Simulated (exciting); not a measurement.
Sr2NCl, space group R-3m, N K edge of atom 4, with 6 Sr at 2.61 Å (octahedral, site symmetry -3m); the tensor is averaged over the atoms equivalent by symmetry. Method: exciting, all-electron LAPW+lo, LDA, exchange and screened direct term (singlet BSE), 3×3×3 shifted k points, 42 conduction bands, |G+q| up to 3 bohr⁻¹, full RPA screening with nempty = 71, Lorentzian half width 0.45 eV.

```
Sr Cl N
1.0
     1.94430    1.12254    6.96590
    -1.94430    1.12254    6.96590
     0.00000   -2.24508    6.96590
Sr Cl N
2 1 1
Direct
  0.76920 0.76920 0.76920
  0.23080 0.23080 0.23080
  0.00000 0.00000 0.00000
  0.50000 0.50000 0.50000
```

Energy from the Kohn–Sham onset, core level to the lowest empty state found on the meshes used; scaled to the maximum of the polarisation mean:

| E (eV) | curve 1 | curve 2 |
| --- | --- | --- |
| -3.5 | 0.02 | 0.03 |
| -3.0 | 0.03 | 0.04 |
| -2.5 | 0.04 | 0.05 |
| -2.0 | 0.05 | 0.07 |
| -1.5 | 0.07 | 0.10 |
| -1.0 | 0.12 | 0.18 |
| -0.5 | 0.23 | 0.38 |
| 0.0 | 0.44 | 0.77 |
| 0.5 | 0.67 | 1.19 |
| 1.0 | 0.89 | 1.21 |
| 1.5 | 1.03 | 0.89 |
| 2.0 | 0.76 | 0.64 |
| 2.5 | 0.58 | 0.46 |
| 3.0 | 0.54 | 0.43 |
| 3.5 | 0.58 | 0.46 |
| 4.0 | 0.56 | 0.53 |
| 4.5 | 0.51 | 0.52 |
| 5.0 | 0.48 | 0.47 |
| 5.5 | 0.47 | 0.42 |
| 6.0 | 0.39 | 0.37 |
| 6.5 | 0.31 | 0.28 |
| 7.0 | 0.27 | 0.20 |
| 7.5 | 0.26 | 0.18 |
| 8.0 | 0.32 | 0.23 |
| 8.5 | 0.34 | 0.30 |
| 9.0 | 0.31 | 0.24 |
| 9.5 | 0.31 | 0.18 |
| 10.0 | 0.32 | 0.20 |
| 10.5 | 0.30 | 0.27 |
| 11.0 | 0.22 | 0.29 |
| 11.5 | 0.18 | 0.31 |
| 12.0 | 0.15 | 0.28 |
| 12.5 | 0.16 | 0.28 |
| 13.0 | 0.18 | 0.22 |
| 13.5 | 0.17 | 0.19 |
| 14.0 | 0.16 | 0.17 |
| 14.5 | 0.15 | 0.16 |
| 15.0 | 0.16 | 0.17 |
| 15.5 | 0.19 | 0.17 |
| 16.0 | 0.20 | 0.17 |
| 16.5 | 0.19 | 0.16 |
| 17.0 | 0.19 | 0.18 |
| 17.5 | 0.20 | 0.18 |
| 18.0 | 0.18 | 0.16 |
| 18.5 | 0.17 | 0.15 |
| 19.0 | 0.19 | 0.15 |
| 19.5 | 0.21 | 0.15 |
| 20.0 | 0.22 | 0.16 |
| 20.5 | 0.22 | 0.20 |

**Question.** The curves are the diagonal elements of Im ε for ε ∥ c and ⊥ c. Which is which?

Curve 1: ε ⊥ c, maxima 1.4 eV (1.04), 3.4 eV (0.58) and 5.2 eV (0.49); 5 lower ones aren't listed. Curve 2: ε ∥ c, maxima 0.8 eV (1.32), 4.2 eV (0.56) and 11.4 eV (0.31); 1 lower ones aren't listed. A K edge probes the empty p states along ε, which follow the bonds' lengths and directions.

Wall times in the study that this comes from, which may hold more runs than are used here (exciting, LDA, LAPW, Sr2NCl, 4 atoms, k-mesh 3×3×3), all on 4 MPI ranks of Arm Neoverse V1, shared host:

| run | empty bands | runs | wall time |
| --- | --- | --- | --- |
| SCF | – | 2 | 26 to 27 s each |
| core-level BSE | 42 | 1 | 21 min |

Each time is that of one step. Some steps read the files of earlier runs, which need not all be listed here.

[Banner, clock and machine lines of the logs are left out without a mark of their own.]

[Logs are printed without paths, hosts, clocks, repeated set-up lines and the standing remarks that a program may print on its own settings, such as how far it seeks lower states.]

[Hosts, paths, dates, database ids (printed as entryN), source tags and the programs' standing remarks are cut or masked in the printed files.]
